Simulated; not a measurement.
# H_i (antibonding, by P) in BP (F-43m), charge −1, part 2 of 2

One charge state (−1) of a hydrogen interstitial in BP (F-43m), run in a cell of 54 host atoms with 1 H put in.

Plane-wave PAW DFT, r2SCAN; relaxation and single points of a defect supercell at fixed charge in a uniform background.

So far: The starting structure; Relaxing the atoms, r2SCAN.

### Step 3. Levels and charges at this geometry

Level of this step: plane-wave PAW DFT, r2SCAN; single point of a charged defect supercell on the structure relaxed with r2SCAN; PAW set soft_1.

This run also reports how far each state near the gap is spread.

Contents of qm1.point/input.yaml:

```yaml
crystal:
  checkpoint: "../qm1.relax.run"
  host: checkpoint
total_charge: -1
basis:
  ecutwfc: 500
  xc_grid: 2
hamiltonian:
  xc: r2scan
  pseudopotentials: { kind: paw, paw: { folder: soft_1 } }
kpoints:
  mp_grid: { grid: [2, 2, 2], shift: [0.5, 0.5, 0.5] }
scf:
  occupations: { method: fixed }
  max_iter: 80
output:
  forces: true
  eigenvalues: true
  charged_corrections:
    epsilon: 9.31
    static_epsilon: 9.42
    defect_position: [0.189277, 0.522611, 0.522611]
  eigenstates: { localisation: true }
  populations: true
  band_densities: [{ bands: [v1, v1] }, { bands: [c1, c1] }]
  write_density: true
  write_potential: true
  volumetric_format: npy
  elf: true
checkpoint:
  read: "../qm1.relax.run"
  write: "../qm1.point.run"
  compress: false
  write_wavefunctions: false
  write_every: 100000
```

Launch:

```sh
> dft run input.yaml --threads 4 --pin off --max-ram 7536MiB --backend cpu --events-out ev --progress --plain --runs-dir out
```

Numbers of over 12 decimals in the logs are rounded to 6 here.

Output:

```text
[...]
Warning: the atoms were moved onto the symmetric positions of the space group found under crystal.symmetry.tolerance 1.0e-5 (fractional; [...]
Warning: checkpoint.read: the run can stay near the saved state's solution: 52 site(s) moved relative to the saved geometry (max |Δs| = 5.769e-6 fractional); [...]
crystal.checkpoint: the structure is that of <dir>, a `relax` run, at its step 6: its result, under r2scan at a charge of -1 e; 55 atoms read, 0 with a starting moment; crystal.structure_sha256 for this input is
[...]
Crystal: 55 atoms, lattice volume = 575.102 Å³
Basis set: ecut = 500 eV, 14553 PW (Γ), exchange–correlation on 144×144×144 points (8 copies of the dense FFT grid, shifted against one another)
Bands: 164, of which v1, the nominal top of the filled ones, is band 109 counted from 1 (108 counted from 0)
Symmetry: 2 space group operations
[...]
k-points: 3 of 8 (time reversal used)
[...]
SCF iter   1: F=—  HF=-24749.533292 eV  |F-HF|=—  |Δ(HF+E_count)|=         —  Δρ=1.51e-6  dr2=1.09e-8  dr2_τ=1.10e-7  ethr=1.00e-7  ⟨swp⟩=4.7  Hψ=3268  notcnv=0  defer=159
eigensolver tolerance schedule: the retry pair's looser diagonalisation over-reported the residual by 20119.16 of it (diagonalisation noise at 1.87 of the residual, at the tolerance the schedule requests for it); [...]
[...]
SCF iter   2: F=—  HF=-24749.533096 eV  |F-HF|=—  |Δ(HF+E_count)|=   1.96e-4  Δρ=9.41e-7  dr2=4.47e-9  dr2_τ=9.09e-11  ethr=4.99e-12  ⟨swp⟩=21.7  Hψ=5669  notcnv=0
SCF iter   3: F=-24749.533096 eV  HF=-24749.533096 eV  |F-HF|=2.58e-10  |Δ(HF+E_count)|=   2.13e-9  Δρ=2.42e-7  dr2=5.79e-10  dr2_τ=4.08e-11  ethr=2.05e-12  ⟨swp⟩=6.0  Hψ=2368  notcnv=0
SCF 1 converged in 3 iterations: F = -24749.533096 eV  dr2 = 5.79e-10
[...]
SCF converged after 3 iterations
Free energy (F): -24749.533096 eV
[...]
Internal energy: -24749.533096 eV  (E = F + TS)
E sigma→0 (E₀):  -24749.533096 eV
Fermi energy:    10.858330 eV
[...]
--- Forces (eV/Å), atoms counted from 1 ---
  atom   1  B     -0.00004989    -0.00009830     0.00034044
  atom   2  P      0.00021288     0.00059495    -0.00010999
  [... 1 atom left out ...]
  atom   4  P      0.00030453    -0.00207425     0.00030453
  [... 3 atoms left out ...]
  atom   8  P      0.00021247     0.00091472    -0.00296544
  [... 1 atom left out ...]
  atom  10  P     -0.00332737    -0.00110378    -0.00332737
  [... 4 atoms left out ...]
  atom  15  B     -0.00035741    -0.00245339    -0.00035741
  [... 1 atom left out ...]
  atom  17  B      0.00081873     0.00029693    -0.00029794
  [... 9 atoms left out ...]
  atom  27  B     -0.00172487    -0.00026480     0.00047917
  [... 1 atom left out ...]
  atom  29  B      0.00090503    -0.00181101     0.00090503
  [... 3 atoms left out ...]
  atom  33  B     -0.00029794     0.00029693     0.00081873
  [... 12 atoms left out ...]
  atom  46  P     -0.00296544     0.00091472     0.00021247
  [... 8 atoms left out ...]
  atom  55  H      0.00218833     0.00402945     0.00218833
  max |Σ_I F_I| component: 2.40e-4 eV/Å
--- Charged-cell corrections in eV (Makov–Payne, q = -1.000 e, ε = 9.310 of the electrons, 9.420 with the ions) ---
[...]
E_corr1          = +0.268594  (monopole, q²α_M/2εL)
  F Makov-Payne    = n/a  (the rows are of the electrons' constant alone; dft place-levels tells what screens the charge)
[...]
--- Band table (eV) ---
[...]
[... further k-points left out ...]
--- Löwdin populations: 55 sites ---
  site symbol       q [e]
     0      B      3.7236
     1      P      4.2253
  [... 1 atom left out ...]
     3      P      4.2073
  [... 3 atoms left out ...]
     7      P      4.2073
  [... 1 atom left out ...]
     9      P      4.2042
  [... 4 atoms left out ...]
    14      B      3.7274
  [... 1 atom left out ...]
    16      B      3.7298
  [... 9 atoms left out ...]
    26      B      3.7274
  [... 1 atom left out ...]
    28      B      3.7298
  [... 3 atoms left out ...]
    32      B      3.7298
  [... 12 atoms left out ...]
    45      P      4.2073
  [... 8 atoms left out ...]
    54      H      1.2079
  spilling = 0.009260 (of n_electrons = 218.000000)
--- Band densities, each state counted as filled ---
  window                                       electrons  max residual (eV)  cut levels
  bands: [v1, v1]                               2.000000             1.9e-9           0
  bands: [c1, c1]                               2.000000             1.9e-4           1
```

The job ended after 35 s (4 threads of Arm Neoverse V1, shared host; peak memory 2 GiB; 2.3 min of CPU time).

The column dr2 measures how far the density is from self-consistency, as an energy; F and HF (Harris–Foulkes) agree once it is small.

From eigenstates.tsv, first k-point; energies on the run's zero. The participation number counts the atoms that a state is spread over, of 55; bands count from 0.

| spin | band | energy (eV) | occupation | participation | largest share on | share |
| --- | --- | --- | --- | --- | --- | --- |
| both | 103 | 9.266 | 2.00 | 53.1 | B31 | 0.03 |
| both | 104 | 9.266 | 2.00 | 53.1 | B23 | 0.03 |
| both | 105 | 9.477 | 2.00 | 52.2 | B35 | 0.04 |
| both | 106 | 10.290 | 2.00 | 52.6 | B31 | 0.03 |
| both | 107 | 10.290 | 2.00 | 52.6 | B23 | 0.03 |
| both | 108 | 10.366 | 2.00 | 10.2 | H55 | 0.28 |
| both | 109 | 12.242 | 0.00 | 53.6 | P38 | 0.02 |
| both | 110 | 12.242 | 0.00 | 53.6 | P38 | 0.02 |
| both | 111 | 12.392 | 0.00 | 50.4 | P38 | 0.03 |
| both | 112 | 12.648 | 0.00 | 50.3 | P32 | 0.03 |
| both | 113 | 12.648 | 0.00 | 50.3 | P24 | 0.03 |

Under r2SCAN at the first k-point of a 2×2×2 shifted mesh, the highest filled state is spread over 10 of 55 atoms, and the lowest empty one, 1.88 eV above it, is spread over 54 of 55 atoms.

Valence electrons by atom (Löwdin), nearest atoms first, with the excess over far atoms of the same element, which can also hold differences between inequivalent host sites (the log counts sites from 0):

| atom | distance from the centre (Å) | electrons | excess |
| --- | --- | --- | --- |
| H55 | 0.51 | 1.208 | - |
| P10 | 1.36 | 4.204 | -0.029 |
| B33 | 1.98 | 3.730 | 0.007 |
| B17 | 1.98 | 3.730 | 0.007 |
| B29 | 1.98 | 3.730 | 0.007 |
| P8 | 2.09 | 4.207 | -0.026 |
| P46 | 2.09 | 4.207 | -0.026 |
| P4 | 2.09 | 4.207 | -0.026 |

Smooth density of the highest filled band in the ac plane at fractional y = 0.523, through the centre, with atoms of H within 0.45 Å of it.

Ten steps, logarithmic in the rise over the least value, from '_' (0.00 Å⁻³) to '@' (0.59 Å⁻³), each cell a mean:
```
____________________________________________________
____________________________________________________
____________________________________________________
____________________________________________________
____________________________________________________
........______________________________..________....
............____....__________________....____..::..
..____..::::..__......________________......__::::::
____........::........__________________..____::::..
..--==++==::..::::____________________________::::..
..==**####++--..::::__________________________::::..
__==**@@@@%%++::..::..________________________..::::
__..++%%@@%%**--__......________________________....
..__::++####**--__......__________________________..
______..--++==::____....____________________________
____..____..::____....______________________________
____....::......::::....____________________________
______....::::::::::....____________________________
__________............______________________________
____________________________________________________
________________....________________________________
________________........____________________________
__________________......____________________________
____________________________________________________
```
Columns run along a (9.3 Å), rows up along c (9.3 Å). Atoms in or near the plane, at fractional coordinates: H at (0.17, 0.50).

Smooth density of the lowest empty band in the ac plane at fractional y = 0.523, through the centre, with atoms of H within 0.45 Å of it.

Values in units of 1e-2 Å⁻³, 13 rows by 16 columns, each cell a mean:
```
0.3 0.3 0.5 0.7 0.3 0.3 0.3 0.3 0.5 0.3 0.2 0.2 0.2 0.5 0.6 0.3
0.6 0.5 0.5 0.8 0.6 0.7 0.7 0.5 0.6 0.6 0.5 0.5 0.4 0.5 0.8 0.6
0.3 0.5 0.5 0.5 0.4 0.4 0.6 0.7 0.6 0.4 0.3 0.3 0.4 0.4 0.4 0.3
0.1 0.3 0.6 0.6 0.3 0.2 0.4 0.6 0.7 0.5 0.2 0.2 0.3 0.4 0.3 0.2
0.1 0.2 0.4 0.8 0.4 0.2 0.2 0.3 0.6 0.4 0.1 0.1 0.2 0.3 0.2 0.1
0.3 0.8 1.2 0.5 0.6 0.8 0.5 0.4 0.7 0.8 0.5 0.4 0.4 0.4 0.6 0.5
0.3 0.7 3.4 2.0 0.4 0.5 0.6 0.5 0.5 0.6 0.5 0.5 0.5 0.5 0.5 0.5
0.3 0.2 0.5 1.0 0.3 0.2 0.3 0.4 0.5 0.4 0.2 0.3 0.4 0.6 0.5 0.3
0.2 0.3 0.4 0.4 0.2 0.1 0.1 0.3 0.6 0.5 0.2 0.1 0.2 0.4 0.6 0.2
0.4 0.4 0.5 0.7 0.2 0.2 0.2 0.3 0.7 0.6 0.3 0.4 0.3 0.6 0.8 0.3
0.6 0.6 0.5 0.5 0.3 0.3 0.4 0.4 0.5 0.6 0.5 0.5 0.6 0.7 0.8 0.5
0.2 0.5 0.5 0.4 0.3 0.2 0.3 0.4 0.4 0.3 0.2 0.2 0.4 0.6 0.5 0.2
0.1 0.3 0.5 0.5 0.2 0.1 0.2 0.3 0.5 0.4 0.1 0.1 0.2 0.4 0.5 0.2
```
Columns run along a (9.3 Å), rows up along c (9.3 Å). Atoms in or near the plane, at fractional coordinates: H at (0.17, 0.50).

ELF in the ac plane at fractional y = 0.523, through the centre, with atoms of H within 0.45 Å of it. It is the smooth field of the valence electrons, not physical close to the nuclei.

Ten even steps from '0' (0.03) to '9' (0.95), each cell a mean:
```
64246655663246656653356556
64214555564124555653135555
64201355554102455653002455
64100135664100146653000256
54200013553100014553000024
33211112333211112332111122
32344444332344444322344444
52246666643356666643456666
53135555653246656653356556
54234544563124555653135544
54576544553102455653002555
54599745664100146652000256
53379942454100014552000024
32126641233211112332111122
32223443222344444322344444
53345555543356666642466566
64246545663246656653356556
64224555564124555653135555
64201355654102455653002455
64200135653100146653000256
54200013553100014552000024
33211112333211112332111112
32344444432344444322344444
53356666642356666642466566
```
Columns run along a (9.3 Å), rows up along c (9.3 Å). Atoms in or near the plane, at fractional coordinates: H at (0.17, 0.50).

From the caveats of place-levels on the r2SCAN run of this state at a 2×2×2 shifted mesh, each cut to its opening words:

- charge −1: its alignment with the host at atomic sites is doubtful: the mean over the far sites moves by +0.0510 eV from their farther parts to their nearer, more than [...]

### Step 4. What came out

* charge: −1
* total moment: none, the run has no spin polarisation
* energy gained in the first finished relaxation of this state as set up: 2.85 eV, from the start as set up
* largest displacement from the places given at the start: 0.51 Å
* neighbours of H55: P 1.87, P 1.87, P 1.87, P 1.87, B 2.22, B 2.22, B 2.22, B 2.23, B 2.23, B 2.23 Å
* correction by place-levels, image charge and alignment (r2SCAN): 0.22 eV
* highest filled state at the first k-point: spread over 10 of 55 atoms
* lowest empty state at the first k-point: 1.88 eV above it, spread over 54 of 55 atoms

What this shows: At charge −1 the cell relaxes by 2.85 eV from its start (a figure that depends in part on that start) in its first finished relaxation; after the last one (r2SCAN) atoms stand up to 0.51 Å from the places given at the start; at the first k-point the highest filled state is spread over 10 of 55 atoms and the lowest empty one lies 1.88 eV above it. place-levels (r2SCAN) holds charge −1 at 0 μB, and puts (0/−1) at 0.56 eV (no change of the lowest state) above the valence top, with a gap of 1.27 eV. The energy fell by 2.854 eV from the randomly displaced start; against the sites as typed, H55 ends farthest off, by 0.51 Å, once the mean shift is taken out. Against a neutral run at the same places, place-levels reads the difference in charge as narrow (1.26 Å where it is widest against the cell, wide from 1.32 Å); the carrier so read can be that of either run. Keep in mind: r2SCAN makes the gap too small and tends to spread out bound carriers.

[Logs are printed without paths, hosts, clocks, repeated set-up lines and the standing remarks that a program may print on its own settings, such as how far it seeks lower states.]

[Hosts, paths, dates, database ids (printed as entryN), source tags and the programs' standing remarks are cut or masked in the printed files.]

[A defect's name tells the site on which it was built; relaxed atoms can leave that site.]

[For some hosts the program warned that the k-mesh of the response run may be too coarse for force constants and the static dielectric constant; such warnings are not shown here.]
